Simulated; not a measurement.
# Fe3Co: which magnetic order is lowest

Does Fe3Co prefer parallel or opposed moments?

Main program and level: unnamed code; PBEsol; plane-wave spin-polarised DFT, collinear, default PAW files, self-consistent single point.

## (1) Set-up

The structure is tetragonal, space group P4/mmm (No. 123). The conventional cell has a = 4.024 Å, b = 4.024 Å, c = 2.828 Å, α = 90.00°, β = 90.00°, γ = 90.00°. Nearest to Fe lie 8 Fe at 2.46 Å. Fe has 4 Fe at 2.46 Å and 4 Co at 2.46 Å nearest. Co has 8 Fe at 2.46 Å nearest. Farther neighbours are not listed.

## (2) Order 1, typed as ferro ++++

A self-consistent run from these starting moments shows which magnetic state they lead to.

All moments start parallel, the simplest order.

Input file input.yaml:

```yaml
crystal:
  lattice:
    - [4.023579445, 0.0, 0.0]
    - [0.0, 4.023579445, 0.0]
    - [0.0, 0.0, 2.82770517]
  atoms:
    - { symbol: Fe, position: [0.5, 0.5, 0.0], spin: 2.8 }
    - { symbol: Fe, position: [0.5, 0.0, 0.5], spin: 2.8 }
    - { symbol: Fe, position: [0.0, 0.5, 0.5], spin: 2.8 }
    - { symbol: Co, position: [0.0, 0.0, 0.0], spin: 2.0 }
magnetization:
  spin_polarized: true
kpoints:
  mp_grid: { grid: [10, 10, 14] }
hamiltonian:
  xc: pbesol
scf:
  occupations: { method: fermi_dirac, width: 0.1 }
  lower_state_search: "off"
checkpoint:
  write: ground.run
  compress: false
  write_wavefunctions: false
  write_every: 100000
```

Started as:

```sh
> dft run input.yaml --threads 4 --pin off --max-ram 8192MiB --backend cpu --events-out ev --progress --plain --runs-dir out
```

Numbers of over 12 decimals in the logs are rounded to 6 here.

The program printed:

```text
Engine: dft, aarch64-unknown-linux-gnu
Pseudopotentials: kind: paw
Pseudopotential: Fe, paw, valence charge 16, recommended cutoff 420 eV (normal), Fe.paw
Pseudopotential: Co, paw, valence charge 17, recommended cutoff 420 eV (normal), Co.paw
Functional definition: PBEsol
  exchange = pbesol_x
  correlation = pbesol_c
Crystal: 4 atoms, lattice volume = 45.778 Å³
Basis set: ecut = 420 eV, 913 PW (Γ)
Bands: 46, of which v1, the nominal top of the filled ones, is band 33 counted from 1 (32 counted from 0)
Symmetry: 16 space group operations
Space group: P4/mmm (ITA 123), of the structure as read, at distance tolerance 3.6e-5 Å
Magnetic group: BNS 123.339 (UNI 999), of the structure as read, at distance tolerance 3.6e-5 Å
k-points: 168 of 1400
Non-local potential: Fe, projectors of the file, l = 0: 3, l = 1: 2, l = 2: 3, l = 3: 1
Non-local potential: Co, projectors of the file, l = 0: 3, l = 1: 2, l = 2: 3, l = 3: 1
PAW form: soft (Blöchl's): semilocal exchange-correlation on the pseudo side does not see the compensation charge
PAW frozen core: Fe, regenerated for the run's functional, and the local potential with it (the file was generated under x = pbe(κ = 0.804, μ = 0.219515), c = pbe(β = 0.066725))
PAW frozen core: Co, regenerated for the run's functional, and the local potential with it (the file was generated under x = pbe(κ = 0.804, μ = 0.219515), c = pbe(β = 0.066725))
PAW one-centre angular grid: Fe, 590 points (default); XC on 64 Gauss nodes
PAW one-centre angular grid: Co, 590 points (default); XC on 64 Gauss nodes
Initial density: superposition of atomic densities (chi_scale 0.1, normalization cell)
Starting moments: Σ|m| = 10.4 μB on 4 of 4 sites
Initial wavefunctions: pseudopotential atomic-orbital guess
Functional: x = pbesol(κ = 0.804, μ = 0.123457), c = pbesol(β = 0.046)
SCF iter   1: F=—  HF=-18439.316185 eV  |F-HF|=—  |Δ(HF+E_count)|=         —  Δρ=5.57e-2 (↑4.28e-2 ↓5.57e-2)  dr2=2.09e0  dr2_m=3.10e-1  M=9.231 μB ∫|m|=9.313 μB  β_m=0.30  ethr=3.10e-3  ⟨swp⟩=5.1  Hψ=49134  notcnv=0  defer=232
preconditioner: auto → Kerker (q_TF=auto, 2.892 Å⁻¹)  [metal: Δε(μ)=0.004 eV  Ē_g=8.698 eV  σ=0.100 eV  W_gap=0.01  n_scr=18 (ndim 8)  ℏωp=31.5 eV  f_vac=0.000  D(μ)=2.67/eV (n_scr^D=30)]
spin=Collinear: Kerker preconditioning applied to the charge; magnetization (m = ρ↑ − ρ↓) channel mixes plain (no charge-response kernel on spin).
SCF iter   2: F=—  HF=-18439.393499 eV  |F-HF|=—  |Δ(HF+E_count)|=   7.73e-2  Δρ=4.35e-2 (↑2.48e-2 ↓4.35e-2)  dr2=1.09e0  dr2_m=1.91e-1  M=9.244 μB ∫|m|=9.392 μB  β_m=0.30  ethr=3.10e-3  ⟨swp⟩=2.0  Hψ=21134  notcnv=0  defer=815
SCF iter   3: F=—  HF=-18439.541292 eV  |F-HF|=—  |Δ(HF+E_count)|=   1.48e-1  Δρ=5.27e-2 (↑1.83e-2 ↓5.27e-2)  dr2=1.89e0  dr2_m=1.98e-1  M=9.193 μB ∫|m|=9.393 μB  β_m=0.30  ethr=1.67e-3  ⟨swp⟩=2.3  Hψ=19985  notcnv=0  defer=816
SCF iter   4: F=—  HF=-18439.507617 eV  |F-HF|=—  |Δ(HF+E_count)|=   3.37e-2  Δρ=1.74e-2 (↑8.81e-3 ↓1.74e-2)  dr2=5.15e-2  dr2_m=6.50e-2  M=9.216 μB ∫|m|=9.472 μB  β_m=0.30  ethr=1.67e-3  ⟨swp⟩=2.0  Hψ=19088  notcnv=0  defer=827
SCF iter   5: F=—  HF=-18439.545250 eV  |F-HF|=—  |Δ(HF+E_count)|=   3.76e-2  Δρ=1.11e-2 (↑9.41e-3 ↓1.11e-2)  dr2=2.49e-2  dr2_m=3.46e-2  M=9.190 μB ∫|m|=9.488 μB  β_m=0.30  ethr=7.93e-5  ⟨swp⟩=2.2  Hψ=21147  notcnv=0  defer=827
SCF iter   6: F=—  HF=-18439.580530 eV  |F-HF|=—  |Δ(HF+E_count)|=   3.53e-2  Δρ=1.05e-2 (↑1.05e-2 ↓7.64e-3)  dr2=2.92e-2  dr2_m=2.69e-2  M=9.188 μB ∫|m|=9.518 μB  β_m=1.00  ethr=3.84e-5  ⟨swp⟩=2.0  Hψ=23801  notcnv=0  defer=827
SCF iter   7: F=—  HF=-18439.597759 eV  |F-HF|=—  |Δ(HF+E_count)|=   1.72e-2  Δρ=4.19e-3 (↑4.19e-3 ↓1.98e-3)  dr2=2.72e-3  dr2_m=3.51e-3  M=9.160 μB ∫|m|=9.578 μB  β_m=0.30  ethr=3.84e-5  ⟨swp⟩=2.0  Hψ=18981  notcnv=0  defer=827
SCF iter   8: F=—  HF=-18439.604888 eV  |F-HF|=—  |Δ(HF+E_count)|=   7.13e-3  Δρ=2.97e-3 (↑2.97e-3 ↓2.04e-3)  dr2=7.01e-4  dr2_m=2.52e-3  M=9.161 μB ∫|m|=9.588 μB  β_m=0.30  ethr=4.19e-6  ⟨swp⟩=1.1  Hψ=16230  notcnv=0  defer=827
SCF iter   9: F=—  HF=-18439.608064 eV  |F-HF|=—  |Δ(HF+E_count)|=   3.18e-3  Δρ=2.58e-3 (↑1.86e-3 ↓2.58e-3)  dr2=8.93e-4  dr2_m=1.85e-3  M=9.164 μB ∫|m|=9.598 μB  β_m=0.30  ethr=1.08e-6  ⟨swp⟩=2.1  Hψ=24179  notcnv=0  defer=827
SCF iter  10: F=—  HF=-18439.610404 eV  |F-HF|=—  |Δ(HF+E_count)|=   2.34e-3  Δρ=2.04e-3 (↑1.51e-3 ↓2.04e-3)  dr2=2.43e-4  dr2_m=1.27e-3  M=9.164 μB ∫|m|=9.604 μB  β_m=0.30  ethr=1.08e-6  ⟨swp⟩=2.3  Hψ=22022  notcnv=0  defer=827
[...]
spin-set hold released at iteration 13 (site moments contracting): the magnetisation degrees of freedom join the quasi-Newton model from the next iteration; the mixer history was flushed
[...]
SCF iter  15: F=—  HF=-18439.612994 eV  |F-HF|=—  |Δ(HF+E_count)|=   3.08e-4  Δρ=1.07e-3 (↑1.07e-3 ↓9.52e-4)  dr2=1.62e-3  dr2_m=3.60e-5  M=9.166 μB ∫|m|=9.623 μB  β_m=0.23  ethr=7.04e-9  ⟨swp⟩=2.9  Hψ=29969  notcnv=0  defer=823  recentre
SCF iter  16: F=—  HF=-18439.612849 eV  |F-HF|=—  |Δ(HF+E_count)|=   1.45e-4  Δρ=6.64e-4 (↑5.24e-4 ↓6.64e-4)  dr2=3.52e-5  dr2_m=1.42e-4  M=9.168 μB ∫|m|=9.623 μB  β_m=0.45  ethr=7.04e-9  ⟨swp⟩=2.7  Hψ=27763  notcnv=0  defer=823
SCF iter  17: F=—  HF=-18439.612947 eV  |F-HF|=—  |Δ(HF+E_count)|=   9.78e-5  Δρ=3.92e-4 (↑1.46e-4 ↓3.92e-4)  dr2=8.84e-5  dr2_m=1.30e-5  M=9.169 μB ∫|m|=9.631 μB  β_m=0.45  ethr=7.04e-9  ⟨swp⟩=2.3  Hψ=26675  notcnv=0  defer=823
SCF iter  18: F=—  HF=-18439.612948 eV  |F-HF|=—  |Δ(HF+E_count)|=   2.79e-7  Δρ=4.98e-5 (↑3.69e-5 ↓4.98e-5)  dr2=7.62e-7  dr2_m=6.64e-7  M=9.169 μB ∫|m|=9.630 μB  β_m=0.73  ethr=7.04e-9  ⟨swp⟩=2.4  Hψ=26901  notcnv=0  defer=823
SCF iter  19: F=—  HF=-18439.612948 eV  |F-HF|=—  |Δ(HF+E_count)|=   3.09e-7  Δρ=4.39e-5 (↑2.52e-5 ↓4.39e-5)  dr2=1.04e-6  dr2_m=2.42e-7  M=9.169 μB ∫|m|=9.630 μB  β_m=0.86  ethr=1.17e-9  ⟨swp⟩=2.2  Hψ=22022  notcnv=0  defer=823
SCF iter  20: F=—  HF=-18439.612948 eV  |F-HF|=—  |Δ(HF+E_count)|=   4.46e-8  Δρ=3.20e-5 (↑1.54e-5 ↓3.20e-5)  dr2=6.26e-7  dr2_m=6.06e-8  M=9.169 μB ∫|m|=9.630 μB  β_m=0.68  ethr=1.17e-9  ⟨swp⟩=2.1  Hψ=18827  notcnv=0  defer=823
SCF iter  21: F=—  HF=-18439.612948 eV  |F-HF|=—  |Δ(HF+E_count)|=   7.51e-8  Δρ=1.21e-5 (↑3.97e-6 ↓1.21e-5)  dr2=1.06e-7  dr2_m=9.98e-9  M=9.169 μB ∫|m|=9.630 μB  β_m=0.84  ethr=9.63e-10  ⟨swp⟩=2.2  Hψ=18072  notcnv=0  defer=823
iter 22 met the thresholds in force, and the SCF goes on: an eigenvalue changes by 1.28 meV, over its tolerance of 0.50 meV (output.eigenvalues, Limitations)
SCF iter  22: F=-18439.612948 eV  HF=-18439.612948 eV  |F-HF|=5.60e-8  |Δ(HF+E_count)|=  9.42e-10  Δρ=8.16e-6 (↑3.95e-6 ↓8.16e-6)  dr2=6.02e-8  dr2_m=2.08e-9  M=9.169 μB ∫|m|=9.630 μB  β_m=0.92  ethr=1.54e-10  ⟨swp⟩=2.0  Hψ=27697  notcnv=0
SCF iter  23: F=-18439.612948 eV  HF=-18439.612948 eV  |F-HF|=9.28e-10  |Δ(HF+E_count)|=   3.26e-9  Δρ=1.06e-6 (↑6.43e-7 ↓1.06e-6)  dr2=1.09e-9  dr2_m=6.20e-11  M=9.169 μB ∫|m|=9.630 μB  ethr=9.25e-11  ⟨swp⟩=1.0  Hψ=31424  notcnv=0
SCF 1 converged in 23 iterations: F = -18439.612948 eV  dr2 = 1.09e-9
  greatest PAW one-centre occupation: 1.002 electrons in one spin orbital (limit 2), on the Fe atom at site 1 (counted from 0), in its partial waves of l = 1
SCF converged after 23 iterations
an eigenvalue changed by more than its tolerance at an iteration that met the thresholds in force, so the SCF went on 1 time: the last check found none over its tolerance
Magnetization: 9.1688 μB (37.0844 up, 27.9156 down)
Absolute magnetization: 9.6308 μB (∫|ρ↑−ρ↓|, with the PAW one-centre terms)
Spin contamination: 0.1533 ħ² per cell (⟨S²⟩ above its minimum at these occupations)
Per-site moments (μB) at R_I (Å): [(2.346456, 1.014304), (2.596149, 1.014304), (2.596149, 1.014304), (1.798296, 1.014304)]
Free energy (F): -18439.612948 eV
Harris-Foulkes:  -18439.612948 eV  (|F-HF|=9.28e-10)
Internal energy: -18439.530936 eV  (E = F + TS)
E sigma→0 (E₀):  -18439.571942 eV
Entropy (-TS):   -0.082011 eV (-20.503 meV/atom)
Fermi energy:    18.181327 eV
--- Per-component energies (eV) ---
  E_band       = -908.011310
  E_kinetic    = 1502.027354
  E_local      = -9136.073439  (includes V_loc(G=0)·N_el)
  E_nonlocal   = 1117.904190
  E_hartree    = 3822.975823
  E_xc         = -507.973771
  E_vxc        = -657.283800  (∫ρ·V_xc dr)
  E_paw        = -5488.570214  (= ΣΔE_a)
  E_vpaw       = -1380.539431  (= ΣTr[D̂ρ^β])
  E_aug_tail   = 0.002332  (compensation charges beyond the density's cutoff)
  E_ewald      = -9750.549235
  E_core_change = 0.726024  (= ΣΔE_core)
  E_smearing   = -0.082011  (= −TS)
  E_closure    = -0.000000  (closes the sum)
  Σ components = -18439.612948   (vs F -18439.612948, Δ=0.00e0)
```

Elapsed: 21 s, on 4 threads of Arm Neoverse V2, shared host; peak memory 0.71 GiB; 80 s of CPU time.

The column dr2 measures how far the density is from self-consistency, as an energy; F and HF (Harris–Foulkes) agree once it is small.

Site moment by atom:

```
atom  site moment (μB)
 Fe1              2.35
 Fe2              2.60
 Fe3              2.60
 Co4              1.80
```

The run ends ferromagnetic, with moments up to 2.60 μB.

## (3) Run 2 (ferri +−−−)

Opposed moments come next; the k mesh has the same density, so that energies compare.

input.yaml, the sections that differ from step 2:

```yaml
crystal:
  lattice:
    - [4.023579445, 0.0, 0.0]
    - [0.0, 4.023579445, 0.0]
    - [0.0, 0.0, 2.82770517]
  atoms:
    - { symbol: Fe, position: [0.5, 0.5, 0.0], spin: 2.8 }
    - { symbol: Fe, position: [0.5, 0.0, 0.5], spin: -2.8 }
    - { symbol: Fe, position: [0.0, 0.5, 0.5], spin: -2.8 }
    - { symbol: Co, position: [0.0, 0.0, 0.0], spin: -2.0 }
output:
  write_density: true
  write_potential: true
  elf: true
  volumetric_format: npy
# magnetization, kpoints, hamiltonian, scf, checkpoint: as in step 2
```

The program printed:

```text
[...]
Crystal: 4 atoms, lattice volume = 45.778 Å³
Basis set: ecut = 420 eV, 913 PW (Γ)
Bands: 46, of which v1, the nominal top of the filled ones, is band 33 counted from 1 (32 counted from 0)
Symmetry: 16 space group operations
[...]
k-points: 168 of 1400
[...]
Starting moments: Σ|m| = 10.4 μB on 4 of 4 sites
[...]
SCF iter   1: F=—  HF=-18438.437244 eV  |F-HF|=—  |Δ(HF+E_count)|=         —  Δρ=5.95e-2 (↑5.65e-2 ↓5.95e-2)  dr2=2.68e0  dr2_m=5.48e-1  M=-3.970 μB ∫|m|=8.650 μB  β_m=0.30  ethr=3.10e-3  ⟨swp⟩=4.9  Hψ=49526  notcnv=0  defer=332
[...]
SCF iter  16: F=—  HF=-18438.502548 eV  |F-HF|=—  |Δ(HF+E_count)|=   8.80e-6  Δρ=3.34e-3 (↑3.34e-3 ↓2.80e-3)  dr2=4.06e-3  dr2_m=3.11e-3  M=-3.892 μB ∫|m|=8.275 μB  β_m=0.30  ethr=5.47e-7  ⟨swp⟩=1.9  Hψ=18800  notcnv=0  defer=780
[...]
spin-set hold released at iteration 16 (site moments' squared step at or under half its running peak, from the soft ceiling on): the magnetisation degrees of freedom join the quasi-Newton model from the next iteration; the mixer history was flushed
SCF iter  17: F=—  HF=-18438.503094 eV  |F-HF|=—  |Δ(HF+E_count)|=   5.46e-4  Δρ=3.52e-3 (↑3.52e-3 ↓2.34e-3)  dr2=7.78e-3  dr2_m=1.39e-3  M=-3.875 μB ∫|m|=8.264 μB  β_m=0.29  ethr=5.47e-7  ⟨swp⟩=2.0  Hψ=26524  notcnv=0  defer=780
[...]
SCF iter  34: F=-18438.503627 eV  HF=-18438.503627 eV  |F-HF|=1.73e-9  |Δ(HF+E_count)|=  6.04e-10  Δρ=1.66e-6 (↑1.66e-6 ↓5.81e-7)  dr2=1.92e-9  dr2_m=1.38e-10  M=-3.915 μB ∫|m|=8.203 μB  ethr=2.88e-11  ⟨swp⟩=1.0  Hψ=31477  notcnv=0
SCF 1 converged in 34 iterations: F = -18438.503627 eV  dr2 = 1.92e-9
[...]
SCF converged after 34 iterations
[...]
Magnetization: -3.9154 μB (30.5423 up, 34.4577 down)
Absolute magnetization: 8.2032 μB (∫|ρ↑−ρ↓|, with the PAW one-centre terms)
[...]
Per-site moments (μB) at R_I (Å): [(1.961853, 1.014304), (-2.141542, 1.014304), (-2.141542, 1.014304), (-1.694572, 1.014304)]
Free energy (F): -18438.503627 eV
[...]
Internal energy: -18438.262073 eV  (E = F + TS)
E sigma→0 (E₀):  -18438.382850 eV
Entropy (-TS):   -0.241554 eV (-60.389 meV/atom)
Fermi energy:    18.375487 eV
[...]
--- Band table (eV; the first three rows and the last of 336) ---
  k-point 0 ↑: bands = [... 29 lower, 18.3603, 18.9434, 18.9796, 18.9889, 19.6266, 19.6266, 19.6799, 19.6836, ... 9 higher]
  k-point 1 ↑: bands = [... 29 lower, 18.0602, 18.9388, 18.9724, 19.0082, 19.5658, 19.5658, 19.6537, 19.6823, ... 9 higher]
  k-point 2 ↑: bands = [... 29 lower, 18.0025, 18.8234, 19.0577, 19.0627, 19.3015, 19.3015, 19.5666, 19.6890, ... 9 higher]
  k-point 167 ↓: bands = [... 29 lower, 17.2174, 18.1251, 18.2608, 18.3494, 18.3494, 18.4872, 18.9311, 18.9311, ... 9 higher]
```

Wall time 29 s (4 threads); peak memory 0.74 GiB.

Site moment by atom:

| atom | site moment (μB) |
| --- | --- |
| Fe1 | 1.96 |
| Fe2 | -2.14 |
| Fe3 | -2.14 |
| Co4 | -1.69 |

The run ends ferrimagnetic, with moments up to 2.14 μB, 277 meV an atom above the first run in free energy.

Spin density in the ac plane at fractional y = 0.000, with atoms of Fe and Co within 0.2 Å of it.

Ten even steps from '0' (-5.8 e/Å³) to '9' (0.0 e/Å³), each cell a mean:
```
47999999999996
89999999999999
99999988999999
99999853699999
99999842689999
99999976899999
99999999999999
68999999999997
05999999999984
```
Columns run along a (4.0 Å), rows up along c (2.8 Å). Atoms in or near the plane, at fractional coordinates: Fe at (0.50, 0.50), Co at (0.00, 0.00).

Valence density in the ac plane at fractional y = 0.000, with atoms of Fe and Co within 0.2 Å of it. It is the smooth field of the valence electrons, not physical close to the nuclei.

Ten steps, logarithmic in the rise over the least value, from '_' (0 e/Å³) to '@' (45 e/Å³), each cell a mean:
```
%%##--..______________..++##
++==::______..::..______--==
....____..::++++==::______..
________::++%%%%##==..______
________::++%%@@##==..______
________..==**##++--________
----..____..::--::..____::--
##**--..______________..==**
@@%%==..______________::**%%
```
Columns run along a (4.0 Å), rows up along c (2.8 Å). Atoms in or near the plane, at fractional coordinates: Fe at (0.50, 0.50), Co at (0.00, 0.00).

ELF in the ac plane at fractional y = 0.000, with atoms of Fe and Co within 0.2 Å of it. It is the smooth field of the valence electrons, not physical close to the nuclei.

Values, 9 rows by 14 columns, each cell a mean:
```
0.90 0.74 0.32 0.19 0.28 0.29 0.22 0.20 0.25 0.31 0.24 0.20 0.47 0.81
0.46 0.36 0.22 0.23 0.25 0.20 0.20 0.20 0.19 0.21 0.26 0.21 0.26 0.39
0.15 0.16 0.22 0.25 0.20 0.29 0.44 0.48 0.39 0.25 0.21 0.25 0.19 0.16
0.24 0.27 0.31 0.22 0.23 0.46 0.74 0.81 0.65 0.39 0.18 0.25 0.31 0.26
0.28 0.31 0.32 0.21 0.23 0.48 0.78 0.85 0.68 0.41 0.18 0.25 0.33 0.30
0.16 0.18 0.26 0.24 0.21 0.37 0.60 0.65 0.52 0.32 0.19 0.26 0.23 0.17
0.29 0.24 0.20 0.24 0.23 0.20 0.26 0.28 0.24 0.20 0.25 0.23 0.20 0.25
0.77 0.60 0.28 0.20 0.28 0.25 0.18 0.17 0.20 0.26 0.25 0.20 0.39 0.67
0.97 0.86 0.37 0.19 0.28 0.34 0.30 0.29 0.32 0.34 0.22 0.20 0.56 0.91
```
Columns run along a (4.0 Å), rows up along c (2.8 Å). Atoms in or near the plane, at fractional coordinates: Fe at (0.50, 0.50), Co at (0.00, 0.00).

## (4) Order 3, typed as antiferro q=(0,0,1/2) +−+−−++−

Wavevectors q are in fractions of the reciprocal vectors of the first cell as typed.

This order needs a doubled cell of 8 atoms.

input.yaml, the sections that differ from step 3:

```yaml
crystal:
  lattice:
    - [4.023579445, 0.0, 0.0]
    - [0.0, 4.023579445, 0.0]
    - [0.0, 0.0, 5.65541034]
  atoms:
    - { symbol: Fe, position: [0.5, 0.5, 0.0], spin: 2.8 }
    - { symbol: Fe, position: [0.5, 0.5, 0.5], spin: -2.8 }
    - { symbol: Fe, position: [0.5, 0.0, 0.25], spin: 2.8 }
    - { symbol: Fe, position: [0.5, 0.0, 0.75], spin: -2.8 }
    - { symbol: Fe, position: [0.0, 0.5, 0.25], spin: -2.8 }
    - { symbol: Fe, position: [0.0, 0.5, 0.75], spin: 2.8 }
    - { symbol: Co, position: [0.0, 0.0, 0.0], spin: 2.0 }
    - { symbol: Co, position: [0.0, 0.0, 0.5], spin: -2.0 }
kpoints:
  mp_grid: { grid: [10, 10, 7] }
# magnetization, hamiltonian, scf, checkpoint: as in step 3
# output: removed
```

The program printed:

```text
[...]
Crystal: 8 atoms, lattice volume = 91.557 Å³
Basis set: ecut = 420 eV, 1811 PW (Γ)
Bands: 91, of which v1, the nominal top of the filled ones, is band 65 counted from 1 (64 counted from 0)
Symmetry: 8 space group operations
[...]
k-points: 84 of 700 (time reversal used)
[...]
Starting moments: Σ|m| = 20.8 μB on 8 of 8 sites
[...]
Per-site moments (μB) at R_I (Å): [(1.961875, 1.014304), (-1.961875, 1.014304), (2.363411, 1.014304), (-2.363411, 1.014304), (-2.363411, 1.014304), (2.363411, 1.014304), (1.083890, 1.014304), (-1.083890, 1.014304)]
Free energy (F): -36877.647152 eV
[...]
Internal energy: -36877.334548 eV  (E = F + TS)
E sigma→0 (E₀):  -36877.490850 eV
Entropy (-TS):   -0.312604 eV (-39.075 meV/atom)
Fermi energy:    18.178426 eV
[...]
[key lines of the parts left out:]
SCF converged after 25 iterations
Magnetization: 0.0000 μB (65.0000 up, 65.0000 down)
```

Elapsed: 42 s, on 4 threads; peak memory 1 GiB; 2.8 min of CPU time.

Site moment by atom:

| atom | site moment (μB) |
| --- | --- |
| Fe1 | 1.96 |
| Fe2 | -1.96 |
| Fe3 | 2.36 |
| Fe4 | -2.36 |
| Fe5 | -2.36 |
| Fe6 | 2.36 |
| Co7 | 1.08 |
| Co8 | -1.08 |

The run ends antiferromagnetic, with moments up to 2.36 μB, 197 meV an atom above the first run in free energy.

[end of part 1 of 2]

[Logs and program files are shortened in this print: banners, set-up blocks, solver, clock and traceback lines can be left out without a mark of their own.]

[Logs are printed without paths, hosts, clocks, repeated set-up lines and the standing remarks that a program may print on its own settings, such as how far it seeks lower states.]

[Hosts, paths, dates, database ids (printed as entryN), source tags and the programs' standing remarks are cut or masked in the printed files.]

[Where a cell is said to come from a database of computed structures, the database is the Materials Project.]
